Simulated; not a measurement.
# Ca_Ce in Cs2CeCl6 (P-3m1), charge 0, part 2 of 3

Aim: the structure, spin and electronic states of Ca_Ce in Cs2CeCl6 (P-3m1) with charge 0. The model is a cell of 54 host atoms with 1 Ce taken out and 1 Ca put in.

Plane-wave PAW DFT, PBEsol+U (5 eV) and PBE0; relaxation and single points of a defect supercell.

So far: The starting structure; Geometry, PBEsol+U (5 eV).

In doubt: a part-filled 4f shell, where there is one, can sit in one of many states, so energies may not be the lowest and differences between runs may mislead; derivatives with an open 4f shell can jump between states, which bears on forces and vibrations.

## Step 2: Geometry, PBEsol+U (5 eV) (continued)

Level of this step: plane-wave PAW DFT, PBEsol+U; relaxation of all atoms of a supercell; PAW set soft_1.

Step by step:

| step | energy less that of the first step (eV) | largest force component (eV/Å) |
| --- | --- | --- |
| 1 | 0.0000 | 0.9036 |
| 2 | -0.2800 | 0.1699 |
| 3 | -0.3154 | 0.1040 |
| 4 | -0.3337 | 0.0891 |
| 5 | -0.3593 | 0.0925 |
| 6 | -0.3877 | 0.0860 |
| 7 | -0.4400 | 0.2233 |
| 8 | -0.4845 | 0.5051 |
| 9 | -0.5810 | 0.3697 |
| 10 | -0.6654 | 0.1407 |
| 11 | -0.6797 | 0.1427 |
| 12 | -0.6894 | 0.1039 |
| 13 | -0.7075 | 0.0299 |
| 14 | -0.7090 | 0.0120 |

The atoms that moved most (Å, from the sites as typed, ahead of the random displacement, the mean shift of all atoms taken out):

| atom | dx | dy | dz | length |
| --- | --- | --- | --- | --- |
| Cl14 | -0.227 | -0.542 | 0.628 | 0.860 |
| Cl53 | -0.218 | 0.525 | -0.619 | 0.841 |
| Ca35 | -0.378 | -0.001 | 0.002 | 0.378 |
| Cl11 | 0.315 | 0.039 | 0.097 | 0.332 |
| Cl46 | 0.310 | -0.034 | -0.081 | 0.322 |
| Cl50 | -0.220 | 0.092 | 0.059 | 0.246 |
| Cl16 | -0.220 | -0.095 | -0.054 | 0.246 |
| Cs6 | 0.134 | 0.118 | -0.119 | 0.215 |

The largest force component ends at 0.0120 eV/Å, within the tolerance of 0.02 eV/Å. The energy fell by 0.71 eV, counted from the randomly displaced start.

Neighbours of Ca35 at the end:

| atom | distance (Å) |
| --- | --- |
| Cl50 | 2.573 |
| Cl16 | 2.573 |
| Cl11 | 2.684 |
| Cl46 | 2.685 |
| Cl53 | 2.733 |
| Cl14 | 2.733 |
| Cs28 | 4.233 |
| Cs5 | 4.237 |

Among the atoms that came to bonding distance: Cl11–Cl53 2.62 Å (from 3.61); Cl46–Cl14 2.62 Å (from 3.61).

## Step 3: Single point

The energy is taken again at one point at (¼, ¼, ¼), on the same structure. This run also reports how far each state near the gap is spread, and the spin density at the nuclei.

The sampling is now one point at (¼, ¼, ¼).

Input file q0_M2.semi/input.yaml:

```yaml
crystal:
  checkpoint: "../q0_M2.relax_smeared.run"
  host: checkpoint
basis:
  ecutwfc: 420
  xc_grid: 2
hamiltonian:
  xc: pbesol
  hubbard:
    sites: [{ species: Ce, l: f, u_eff: 5.0 }]
    projectors: ortho-atomic
  pseudopotentials: { kind: paw, paw: { folder: soft_1 }, xc_functional: pbe }
kpoints:
  mp_grid: { grid: [1, 1, 1], shift: [0.25, 0.25, 0.25] }
magnetization:
  spin_polarized: true
  initial_magnetization: 2
  spin_locking: { lock_magnetization: hard }
scf:
  occupations: { method: fermi_dirac, width: 0.01 }
  max_iter: 100
output:
  forces: true
  charged_corrections:
    epsilon: [3.27, 3.27, 3.08]
    static_epsilon: [9.02, 9.02, 7.33]
    defect_position: [0.333333, 0.666667, 0.5]
  eigenvalues: true
  eigenstates: { localisation: true }
  populations: true
  efg: {}
  write_density: true
  write_potential: true
  volumetric_format: npy
checkpoint:
  read: "../q0_M2.relax_smeared.run"
  write: "../q0_M2.semi.run"
  compress: false
  write_wavefunctions: false
  write_every: 100000
```

Started as:

```
$ dft run input.yaml --threads 8 --pin off --max-ram 17899MiB --backend cpu --events-out ev --progress --plain --runs-dir out
```

Numbers of over 12 decimals in the logs are rounded to 6 here.

The program printed:

```text
[...]
crystal.checkpoint: the structure is that of <dir>, a `relax` run, at its step 14: its result, under pbesol at a charge of 0 e; 54 atoms read, 0 with a starting moment; crystal.structure_sha256 for this input is
Cs, Ce: output.efg is read without spin–orbit coupling, which moves field gradients at and beside such atoms by some per cent and up to a factor of two; PAW files take it under magnetization.noncollinear and magnetization.spin_orbit
[...]
Crystal: 54 atoms, lattice volume = 1724.988 Å³
Basis set: ecut = 420 eV, 33845 PW (Γ), exchange–correlation on 180×180×162 points (8 copies of the dense FFT grid, shifted against one another)
Bands: 270, of which v1, the nominal top of the filled ones, is band 215 counted from 1 (214 counted from 0)
Symmetry: 1 space group operations
[...]
k-points: 1
[...]
Stability of the state it starts from, as read at its close in the collinear treatment: not read negative (Ritz values of 1 − χ₀K, real part plus size of imaginary part, from 0.95 to 1.1, by its mixing steps under no symmetry); [...]
Starting moments: Σ|m| = 2 μB on 54 of 54 sites; this step starts from the density that it was given
[...]
iter 1 solved again at ethr=1.40e-6 eV; its pass at ethr=3.10e-3 eV (dr2=6.00e-3 eV) is discarded
[...]
SCF iter   8: F=-139533.980096 eV  HF=-139533.980096 eV  |F-HF|=8.73e-10  |Δ(HF+E_count)|=   3.15e-8  Δρ=4.07e-7 (↑3.91e-7 ↓4.07e-7)  dr2=1.29e-8  dr2_m=9.44e-10  M=2.000 μB ∫|m|=2.131 μB  ethr=2.33e-11  ⟨swp⟩=18.0  Hψ=4226  notcnv=0
SCF 1 converged in 8 iterations: F = -139533.980096 eV  dr2 = 1.29e-8
[...]
SCF converged after 8 iterations
[...]
Magnetization: 2.0000 μB (216.0000 up, 214.0000 down)
Absolute magnetization: 2.1327 μB (∫|ρ↑−ρ↓|, with the PAW one-centre terms)
[...]
Per-site moments (μB) at R_I (Å): [(5.732029581781838e-5, 1.409156), (0.000626974, 1.485468), (0.00228449, 1.484829), [... 51 left out ...]
Free energy (F): -139533.980096 eV
[...]
Internal energy: -139533.980096 eV  (E = F + TS)
E sigma→0 (E₀):  -139533.980096 eV
Fermi energy:    2.942842 (↑ 3.424896, ↓ 2.940815) eV
[...]
--- Forces (eV/Å), atoms counted from 1 ---
  atom   1  Cs     0.00351273    -0.00305929    -0.00266351
  atom   2  Cs    -0.00251537     0.00600355    -0.00176114
  [... 2 atoms left out ...]
  atom   5  Cs     0.00100264     0.00338794     0.00093394
  [... 5 atoms left out ...]
  atom  11  Cl    -0.00001504    -0.00489321    -0.00317012
  [... 2 atoms left out ...]
  atom  14  Cl    -0.00113685     0.00366950     0.00363438
  [... 1 atom left out ...]
  atom  16  Cl    -0.00765838     0.00102913    -0.00825542
  [... 11 atoms left out ...]
  atom  28  Cs     0.00430444    -0.00910972    -0.00078960
  [... 1 atom left out ...]
  atom  30  Cs    -0.00419735     0.00348613    -0.00282380
  [... 4 atoms left out ...]
  atom  35  Ca     0.00975636    -0.01129650    -0.00075382
  [... 10 atoms left out ...]
  atom  46  Cl    -0.00492958     0.00856063     0.00494599
  [... 3 atoms left out ...]
  atom  50  Cl    -0.00624436     0.00499285     0.00253726
  [... 2 atoms left out ...]
  atom  53  Cl    -0.00194856     0.00588897    -0.00343916
  [... 1 atom left out ...]
  max |Σ_I F_I| component: 3.14e-5 eV/Å
--- PAW observables at the nuclei: V_zz in 10²¹ V/m², potentials from the cell's mean, atoms counted from 1 ---
  [... 8 lines on atoms farther from the defect left out ...]
  atom   5  Cs V_zz =    +2.059898   η = 0.7759   by run symmetry: allowed
            electrostatic potential = -9373.725591 V   contact ρ = 2042331.176116 e/Å³   contact ρ_s (e/Å³): all electrons +0.003766, valence +0.003272
  [... 10 lines on atoms farther from the defect left out ...]
  atom  11  Cl V_zz =   +23.830388   η = 0.1554   by run symmetry: allowed
[...]
atom  14  Cl V_zz =   +25.118576   η = 0.1069   by run symmetry: allowed
[...]
atom  16  Cl V_zz =    -1.878642   η = 0.8843   by run symmetry: allowed
[...]
atom  28  Cs V_zz =    +2.038646   η = 0.8233   by run symmetry: allowed
[...]
atom  30  Cs V_zz =    -1.713489   η = 0.2559   by run symmetry: allowed
[...]
atom  35  Ca V_zz =    +2.014606   η = 0.2494   by run symmetry: allowed
[...]
atom  46  Cl V_zz =   +23.841174   η = 0.1562   by run symmetry: allowed
[...]
atom  50  Cl V_zz =    -1.873300   η = 0.8767   by run symmetry: allowed
[...]
atom  53  Cl V_zz =   +25.192309   η = 0.1063   by run symmetry: allowed
[...]
--- Band table (eV) ---
[...]
Occupation matrices written to <dir>
--- Löwdin populations: 54 sites ---
  site symbol       q [e]    m [muB]
     0     Cs      8.2179     0.0000
     1     Cs      8.2152     0.0014
  [... 2 atoms left out ...]
     4     Cs      8.2221     0.0005
  [... 5 atoms left out ...]
    10     Cl      7.3432     0.4773
  [... 2 atoms left out ...]
    13     Cl      7.3347     0.4965
  [... 1 atom left out ...]
    15     Cl      7.6982     0.0038
  [... 11 atoms left out ...]
    27     Cs      8.2222     0.0005
  [... 1 atom left out ...]
    29     Cs      8.2248    -0.0008
  [... 4 atoms left out ...]
    34     Ca      8.3492    -0.0039
  [... 10 atoms left out ...]
    45     Cl      7.3425     0.4782
  [... 3 atoms left out ...]
    49     Cl      7.6984     0.0036
  [... 2 atoms left out ...]
    52     Cl      7.3341     0.4972
  [... 1 atom left out ...]
  spilling = 0.003662 (of n_electrons = 430.000000)
```

Elapsed: 47 s, on 8 threads of Arm Neoverse V2, shared host; peak memory 4.8 GiB; 6 min of CPU time.

The column dr2 measures how far the density is from self-consistency, as an energy; F and HF (Harris–Foulkes) agree once it is small.

Under PBEsol+U (5 eV) at one point at (¼, ¼, ¼) the largest force component on this structure is 0.02 eV/Å.

States next to the filling edge at the first k-point, on the run's own zero (eigenstates.tsv). The participation number counts the atoms that a state is spread over, of 54; bands count from 0.

| spin | band | energy (eV) | occupation | participation | largest share on | share |
| --- | --- | --- | --- | --- | --- | --- |
| down | 208 | 2.197 | 1.00 | 22.1 | Cl10 | 0.10 |
| down | 209 | 2.258 | 1.00 | 14.7 | Cl10 | 0.12 |
| down | 210 | 2.336 | 1.00 | 4.6 | Cl50 | 0.34 |
| down | 211 | 2.386 | 1.00 | 4.3 | Cl50 | 0.34 |
| down | 212 | 2.457 | 1.00 | 3.8 | Cl16 | 0.37 |
| down | 213 | 2.609 | 1.00 | 3.1 | Cl16 | 0.41 |
| down | 214 | 3.273 | 0.00 | 2.8 | Cl53 | 0.43 |
| down | 215 | 3.302 | 0.00 | 2.9 | Cl14 | 0.42 |
| down | 216 | 4.254 | 0.00 | 2.6 | Ce8 | 0.58 |
| down | 217 | 4.261 | 0.00 | 3.1 | Ce8 | 0.47 |
| down | 218 | 4.275 | 0.00 | 4.0 | Ce7 | 0.40 |
| up | 210 | 2.304 | 1.00 | 6.6 | Cl50 | 0.27 |
| up | 211 | 2.342 | 1.00 | 7.0 | Cl16 | 0.25 |
| up | 212 | 2.359 | 1.00 | 7.4 | Cl50 | 0.26 |
| up | 213 | 2.411 | 1.00 | 8.2 | Cl16 | 0.18 |
| up | 214 | 2.457 | 1.00 | 4.4 | Cl16 | 0.33 |
| up | 215 | 2.602 | 1.00 | 3.0 | Cl16 | 0.41 |
| up | 216 | 4.254 | 0.00 | 2.5 | Ce8 | 0.58 |
| up | 217 | 4.260 | 0.00 | 3.0 | Ce8 | 0.50 |
| up | 218 | 4.271 | 0.00 | 3.1 | Ce8 | 0.51 |
| up | 219 | 4.283 | 0.00 | 4.5 | Ce8 | 0.33 |
| up | 220 | 4.287 | 0.00 | 3.5 | Ce7 | 0.41 |

Under PBEsol+U (5 eV) at one point at (¼, ¼, ¼), the highest filled state is spin down, spread over 3 of 54 atoms, and the lowest empty one, 0.66 eV above it, is spin down, spread over 3 of 54 atoms.

Löwdin populations of the atoms near the centre, and their excess over far atoms of the same element, which can also hold differences between inequivalent host sites (the log counts sites from 0):

| atom | distance from the centre (Å) | electrons | excess |
| --- | --- | --- | --- |
| Ca35 | 0.38 | 8.349 | - |
| Cl53 | 2.46 | 7.334 | 0.011 |
| Cl14 | 2.47 | 7.335 | 0.012 |
| Cl11 | 2.61 | 7.343 | 0.020 |
| Cl46 | 2.62 | 7.342 | 0.020 |
| Cl50 | 2.84 | 7.698 | 0.376 |
| Cl16 | 2.84 | 7.698 | 0.375 |
| Cs5 | 4.54 | 8.222 | 0.005 |

The largest moments in the atoms' spheres: Cl53 0.41, Cl14 0.41, Cl46 0.40, Cl11 0.40, Cl43 0.01, Cl23 0.01 μB.

Isotropic hyperfine couplings from the contact spin densities (Fermi contact term with core polarisation, no dipolar part), the largest:

| atom | isotope | distance from the centre (Å) | contact spin density (e/Å³) | A (MHz) |
| --- | --- | --- | --- | --- |
| Cl46 | 35Cl | 2.62 | 0.780 | 25.3 |
| Cl11 | 35Cl | 2.61 | 0.776 | 25.2 |
| Cl14 | 35Cl | 2.47 | 0.695 | 22.6 |
| Cl53 | 35Cl | 2.46 | 0.692 | 22.5 |
| Cs3 | 133Cs | 6.19 | 0.0700 | 3.1 |
| Cs31 | 133Cs | 6.21 | 0.0695 | 3.0 |
| Cs6 | 133Cs | 4.78 | -0.0493 | -2.2 |
| Cs29 | 133Cs | 4.78 | -0.0489 | -2.1 |
| Ca35 | 43Ca | 0.38 | -0.0920 | 2.1 |
| Cs30 | 133Cs | 4.65 | -0.0464 | -2.0 |

Spin density in the ac plane at fractional y = 0.667, through the centre, with atoms of Cs and Ce and Cl and Ca within 0.45 Å of it.

Ten even steps from '0' (0.00 e/Å³) to '9' (0.19 e/Å³), each cell a mean:
```
000000000000000000000000000000000000
000000000000000000000000000000000000
000000000000000000000000000000000000
000000000000000000000000000000000000
000000000000000000000000000000000000
000000000000000000000000000000000000
000000000000000000000000000000000000
000000000000000001111000000000000000
000000000000000013663100000000000000
000000000000000003994100000000000000
000000000000000000110000000000000000
000000000000000001100000000000000000
000000000000000000000000000000000000
000000000000000000000000000000000000
000000000000000000000000000000000000
000000000000000000000000000000000000
000000000000000000000000000000000000
000000000000000000000000000000000000
000000000000000000000000000000000000
000000000000000000000000000000000000
000000000000000000000000000000000000
000000000000000000000000000000000000
000000000000000000000000000000000000
000000000000000000000000000000000000
```
Columns run along a (12.9 Å), rows up along c (12.0 Å). Atoms in or near the plane, at fractional coordinates: Cs at (0.01, 0.13), Cs at (0.68, 0.36), Ce at (0.34, 0.00), Cl at (0.15, 0.38), Cl at (0.50, 0.12), Cs at (0.01, 0.62), Cs at (0.67, 0.87), Ca at (0.32, 0.50), Cl at (0.17, 0.88).

Valence density in the ac plane at fractional y = 0.667, through the centre, with atoms of Cs and Ce and Cl and Ca within 0.45 Å of it. It is the smooth field of the valence electrons, not physical close to the nuclei.

Ten steps, logarithmic in the rise over the least value, from '0' (-0.2 e/Å³) to '9' (5.6 e/Å³), each cell a mean:
```
333345554577887533333344544333333333
333467776556765433333456666433333333
333567677544443333334566356543333333
333467776433333333334566466543333333
333345654333333333333456665433333333
333333333333333333333344444333333333
554333333333333333333333333333333345
665433333333333333333333333333333566
366533333333333345554333333333334665
566533333344333456765433333333334566
665433333577754467776433333333333456
443333334799974455665433333333333334
333445444799864334443334444333333333
334567765456543333333456665433333333
335676775433333333333566566543333333
334677765333333333333566346643333333
334566654333333333333456666543333333
333344333333333333333345554333333333
554433333333333344444333333333333445
666533333333333456765433333333333566
056543333333334567676533333333334565
666543333345554567776433333333333566
655433333467776556665433333333333455
443333334578787544443333333333333334
```
Columns run along a (12.9 Å), rows up along c (12.0 Å). Atoms in or near the plane, at fractional coordinates: Cs at (0.01, 0.13), Cs at (0.68, 0.36), Ce at (0.34, 0.00), Cl at (0.15, 0.38), Cl at (0.50, 0.12), Cs at (0.01, 0.62), Cs at (0.67, 0.87), Ca at (0.32, 0.50), Cl at (0.17, 0.88).

Electrostatic potential energy in the ac plane at fractional y = 0.667, through the centre, with atoms of Cs and Ce and Cl and Ca within 0.45 Å of it. With pseudopotentials it is smooth inside the atoms' cores, unlike the true potential.

Ten even steps from '0' (-34 eV) to '9' (10 eV), each cell a mean:
```
999998888510001589999987778999999999
999973136752225789999753335789999999
999830003887778999998633333589999999
999850015999999999998633333689999999
999987679999999999999854345799999999
999999999999999999999987778999999999
678999999999999999999999999999999877
335799999999999999999999999999998743
333689999999999998789999999999998533
334789999877889974137999999999998533
446899998632368872126999999999999754
889999987200037887678999999999999988
999999987300047999999998888999999999
999742378755678999999864445799999999
998400038988899999999743333589999999
999500059999999999998633333589999999
999875799999999999999853334689999999
899999999999999999999987667899999999
567899999999999999899999999999999876
334789999999999974237999999999998743
333589999998889830003899999999998533
334689999876567840004999999999998643
457899998631013676568999999999999875
889999998500000589999999999999999998
```
Columns run along a (12.9 Å; values clipped at the 3rd and 97th percentile), rows up along c (12.0 Å). Atoms in or near the plane, at fractional coordinates: Cs at (0.01, 0.13), Cs at (0.68, 0.36), Ce at (0.34, 0.00), Cl at (0.15, 0.38), Cl at (0.50, 0.12), Cs at (0.01, 0.62), Cs at (0.67, 0.87), Ca at (0.32, 0.50), Cl at (0.17, 0.88).

(Part 2 of 3 ends here.)

[Logs are printed without paths, hosts, clocks, repeated set-up lines and the standing remarks that a program may print on its own settings, such as how far it seeks lower states.]

[Hosts, paths, dates, database ids (printed as entryN), source tags and the programs' standing remarks are cut or masked in the printed files.]

[A defect's name tells the site on which it was built; relaxed atoms can leave that site.]

[For some hosts the program warned that the k-mesh of the response run may be too coarse for force constants and the static dielectric constant; such warnings are not shown here.]
